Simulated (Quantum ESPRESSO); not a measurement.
# HfO2 (Fm-3m): pressure coefficients of the zone-centre modes

Aim: pressure coefficients and Grüneisen parameters of the optical modes of HfO2 (Fm-3m).

Calculated with Quantum ESPRESSO 7.5; DFT LDA, scalar-relativistic, plane waves, PseudoDojo norm-conserving pseudopotentials.

## (1) The relaxed structure

Symmetry: Fm-3m, No. 225, cubic system. Conventional cell: a = 4.962 Å, b = 4.962 Å, c = 4.962 Å, α = 90.00°, β = 90.00°, γ = 90.00°. Nearest to Hf lie 8 O at 2.15 Å. Nearest to O lie 4 Hf at 2.15 Å. Farther neighbours and most contacts between anions are not listed.

This is the cell after its relaxation at this level of theory, not the database cell from which that began.

## (2) Runs at several pressures

At each target pressure cell and atoms are relaxed, then the response at Γ is solved (no LO-TO term, no sum rule). Modes are followed by their symmetry labels, the optical ones numbered from below. Cutoff 92 Ry, k mesh 8×8×8. The relaxations use a cutoff a fifth higher.

From the response at 20 GPa:

Output:

```text
[banners, grids, parts of the stress and lines that vanish by symmetry left out]
Program PHONON v.7.5
     Reading xml data from directory:

[...]
Exchange-correlation= PW
                           (   1   4   0   0   0   0   0)
[...]
kinetic-energy cut-off    =      92.0000  Ry
     charge density cut-off    =     368.0000  Ry
     convergence threshold     =      1.0E-18
[...]
Exchange-correlation= PW
                           (   1   4   0   0   0   0   0)
[...]
q = (   0.0000000   0.0000000   0.0000000 )
     49 Sym.Ops. (with q -> -q+G )
     G cutoff =  393.6510  (  23169 G-vectors)     FFT grid: ( 40, 40, 40)
     number of k points=    29
[...]
Mode symmetry, O_h (m-3m)  point group:
[...]
Dielectric constant
[...]
End of electric fields calculation
          Dielectric constant in cartesian axis
          (       5.217053953       0.000000000       0.000000000 )
          (       0.000000000       5.217053953      -0.000000000 )
          (       0.000000000      -0.000000000       5.217053953 )
          Effective charges (d Force / dE) in cartesian axis without acoustic sum rule applied (asr)
           atom    1  Hf    Mean Z*:        5.58002
      Ex  (        5.58002        0.00000        0.00000 )
      Ey  (       -0.00000        5.58002        0.00000 )
      Ez  (        0.00000        0.00000        5.58002 )
           atom    2  O     Mean Z*:       -2.78978
      Ex  (       -2.78978       -0.00000       -0.00000 )
      Ey  (        0.00000       -2.78978        0.00000 )
      Ez  (       -0.00000       -0.00000       -2.78978 )
           atom    3  O     Mean Z*:       -2.78978
      Ex  (       -2.78978       -0.00000        0.00000 )
      Ey  (       -0.00000       -2.78978        0.00000 )
      Ez  (        0.00000       -0.00000       -2.78978 )
          Effective charges Sum: Mean:        0.00046
[...]
Effective charges (d Force / dE) in cartesian axis with asr applied:
           atom    1  Hf    Mean Z*:        5.57986
[...]
atom    2  O     Mean Z*:       -2.78993
[...]
atom    3  O     Mean Z*:       -2.78993
[...]
Representation #   1 modes #   1   2   3
[...]
End of self-consistent calculation
     Convergence has been achieved
     Representation #   2 modes #   4   5   6
[...]
End of self-consistent calculation
     Convergence has been achieved
     Representation #   3 modes #   7   8   9
[...]
End of self-consistent calculation
     Convergence has been achieved
[...]
Dielectric constant in cartesian axis
          (       5.217053953       0.000000000       0.000000000 )
          (       0.000000000       5.217053953      -0.000000000 )
          (       0.000000000      -0.000000000       5.217053953 )
          Effective charges (d Force / dE) in cartesian axis without acoustic sum rule applied (asr)
           atom    1  Hf    Mean Z*:        5.58002
      Ex  (        5.58002        0.00000        0.00000 )
      Ey  (       -0.00000        5.58002        0.00000 )
      Ez  (        0.00000        0.00000        5.58002 )
           atom    2  O     Mean Z*:       -2.78978
      Ex  (       -2.78978       -0.00000       -0.00000 )
      Ey  (        0.00000       -2.78978        0.00000 )
      Ez  (       -0.00000       -0.00000       -2.78978 )
           atom    3  O     Mean Z*:       -2.78978
      Ex  (       -2.78978       -0.00000        0.00000 )
      Ey  (       -0.00000       -2.78978        0.00000 )
      Ez  (        0.00000       -0.00000       -2.78978 )
          Effective charges Sum: Mean:        0.00046
[...]
Effective charges (d Force / dE) in cartesian axis with asr applied:
           atom    1  Hf    Mean Z*:        5.57986
[...]
atom    2  O     Mean Z*:       -2.78993
[...]
atom    3  O     Mean Z*:       -2.78993
[...]
q = (    0.000000000   0.000000000   0.000000000 )
[...]
freq (    1) =       0.021527 [THz] =       0.718074 [cm-1]
     freq (    2) =       0.021527 [THz] =       0.718074 [cm-1]
     freq (    3) =       0.021527 [THz] =       0.718074 [cm-1]
     freq (    4) =       9.609875 [THz] =     320.550937 [cm-1]
     freq (    5) =       9.609875 [THz] =     320.550937 [cm-1]
     freq (    6) =       9.609875 [THz] =     320.550937 [cm-1]
     freq (    7) =      20.064767 [THz] =     669.288591 [cm-1]
     freq (    8) =      20.064767 [THz] =     669.288591 [cm-1]
     freq (    9) =      20.064767 [THz] =     669.288591 [cm-1]
[...]
Mode symmetry, O_h (m-3m)  point group:
     freq (   1-   3) =          0.7  [cm-1]   --> T_1u G_15  G_4- I
     freq (   4-   6) =        320.6  [cm-1]   --> T_1u G_15  G_4- I
     freq (   7-   9) =        669.3  [cm-1]   --> T_2g G_25' G_5+ R

   JOB DONE.
```

The run near 0.0 GPa is held back.

| pressure (GPa) | volume (Å³/atom) | T1u (cm⁻¹) | T2g (cm⁻¹) |
| --- | --- | --- | --- |
| -4.00 | 10.324 | 243.78 | 598.53 |
| 0.00 | 10.179 | ? | ? |
| 4.00 | 10.045 | 272.68 | 624.01 |
| 8.00 | 9.919 | 285.70 | 635.97 |
| 11.99 | 9.801 | 297.95 | 647.47 |
| 15.99 | 9.690 | 309.53 | 658.56 |
| 19.99 | 9.585 | 320.55 | 669.29 |

## (3) The fit

With u = ln(V/V₀), counted from the first relaxed cell, a cubic through P(u) has the slope −B at u = 0, which gives B = 293 GPa. Polynomials ln ω = ln ω₀ − γ u + c u² + d u³ through the other rows give γ, and the pressure coefficient is dω/dP = γ ω₀ / B. The held-back run has u = 0.0000.

| mode | ω₀ (cm⁻¹) | γ | c | d | dω/dP (cm⁻¹/GPa) | secant from -4 to 8 GPa | predicted at 0.0 GPa |
| --- | --- | --- | --- | --- | --- | --- | --- |
| T1u | 258.8 | 4.082 | -10.46 | -29.9 | 3.61 | 3.49 | 258.8 |
| T2g | 611.6 | 1.524 | -0.42 | -0.3 | 3.18 | 3.12 | 611.6 |

## (4) The run that was held back

Output:

```text
[banners, grids, parts of the stress and lines that vanish by symmetry left out]
[banner, memory and clock lines left out]
Program PHONON v.7.5

[...]
Exchange-correlation= PW
                           (   1   4   0   0   0   0   0)
[...]
kinetic-energy cut-off    =      92.0000  Ry
     charge density cut-off    =     368.0000  Ry
     convergence threshold     =      1.0E-18
[...]
Exchange-correlation= PW
                           (   1   4   0   0   0   0   0)
[...]
q = (   0.0000000   0.0000000   0.0000000 )
     49 Sym.Ops. (with q -> -q+G )
     G cutoff =  409.7504  (  24597 G-vectors)     FFT grid: ( 45, 45, 45)
     number of k points=    29
[...]
Mode symmetry, O_h (m-3m)  point group:
[...]
Dielectric constant
[...]
End of electric fields calculation
          Dielectric constant in cartesian axis
          (       5.228120668       0.000000000      -0.000000000 )
          (      -0.000000000       5.228120668      -0.000000000 )
          (       0.000000000       0.000000000       5.228120668 )
          Effective charges (d Force / dE) in cartesian axis without acoustic sum rule applied (asr)
           atom    1  Hf    Mean Z*:        5.54601
      Ex  (        5.54601        0.00000        0.00000 )
      Ey  (        0.00000        5.54601       -0.00000 )
      Ez  (        0.00000       -0.00000        5.54601 )
           atom    2  O     Mean Z*:       -2.77275
      Ex  (       -2.77275        0.00000        0.00000 )
      Ey  (        0.00000       -2.77275        0.00000 )
      Ez  (       -0.00000        0.00000       -2.77275 )
[...]
(       0.000000000       0.000000000       5.228120668 )
          Effective charges (d Force / dE) in cartesian axis without acoustic sum rule applied (asr)
           atom    1  Hf    Mean Z*:        5.54601
      Ex  (        5.54601        0.00000        0.00000 )
      Ey  (        0.00000        5.54601       -0.00000 )
      Ez  (        0.00000       -0.00000        5.54601 )
           atom    2  O     Mean Z*:       -2.77275
      Ex  (       -2.77275        0.00000        0.00000 )
      Ey  (        0.00000       -2.77275        0.00000 )
      Ez  (       -0.00000        0.00000       -2.77275 )
           atom    3  O     Mean Z*:       -2.77275
      Ex  (       -2.77275       -0.00000       -0.00000 )
      Ey  (       -0.00000       -2.77275        0.00000 )
      Ez  (       -0.00000        0.00000       -2.77275 )
          Effective charges Sum: Mean:        0.00050
[...]
Effective charges (d Force / dE) in cartesian axis with asr applied:
           atom    1  Hf    Mean Z*:        5.54584
[...]
atom    2  O     Mean Z*:       -2.77292
[...]
atom    3  O     Mean Z*:       -2.77292
[...]
q = (    0.000000000   0.000000000   0.000000000 )
[...]
freq (    1) =      -0.015892 [THz] =      -0.530088 [cm-1]
     freq (    2) =      -0.015892 [THz] =      -0.530088 [cm-1]
     freq (    3) =      -0.015892 [THz] =      -0.530088 [cm-1]
     freq (    4) =       7.757524 [THz] =     258.763138 [cm-1]
     freq (    5) =       7.757524 [THz] =     258.763138 [cm-1]
     freq (    6) =       7.757524 [THz] =     258.763138 [cm-1]
     freq (    7) =      18.333817 [THz] =     611.550310 [cm-1]
     freq (    8) =      18.333817 [THz] =     611.550310 [cm-1]
     freq (    9) =      18.333817 [THz] =     611.550310 [cm-1]
[...]
Mode symmetry, O_h (m-3m)  point group:
     freq (   1-   3) =         -0.5  [cm-1]   --> T_1u G_15  G_4- I
     freq (   4-   6) =        258.8  [cm-1]   --> T_1u G_15  G_4- I
     freq (   7-   9) =        611.6  [cm-1]   --> T_2g G_25' G_5+ R
```

It gives 258.76 (T1u) and 611.55 (T2g) cm⁻¹; the largest miss is 0.01 cm⁻¹.

## (5) Summary of results

```
pressure coefficient of T1u : 3.61 cm⁻¹/GPa
pressure coefficient of T2g : 3.18 cm⁻¹/GPa
bulk modulus                : 293 GPa
```

In words: Of the modes listed, the T1u mode of HfO2 (Fm-3m) shifts most, by 3.6 cm⁻¹ a GPa at zero pressure. All listed modes stiffen under pressure. These are harmonic values at zero temperature for the structure held in this symmetry; a run at Γ can't show instabilities elsewhere in the zone, and a change of phase was not looked for.

Measured cost of this study's runs, whether or not they are used above (LDA, HfO2, 3 atoms, k-mesh 8×8×8, cutoff 92 Ry), all on 4 MPI ranks of Arm Neoverse V1, shared host:

| program | run | runs | wall time |
| --- | --- | --- | --- |
| Quantum ESPRESSO's pw.x | SCF | 7 | 13 to 19 s each |
| Quantum ESPRESSO's ph.x | phonons by linear response | 7 | 3.1 to 4.9 min each |

Each time is that of one step. Some steps read the files of earlier runs, which need not all be listed here.

[Host names and launcher messages were left out of these logs when they were recorded.]

[Logs are printed without paths, hosts, clocks, repeated set-up lines and the standing remarks that a program may print on its own settings, such as how far it seeks lower states.]

[Hosts, paths, dates, database ids (printed as entryN), source tags and the programs' standing remarks are cut or masked in the printed files.]
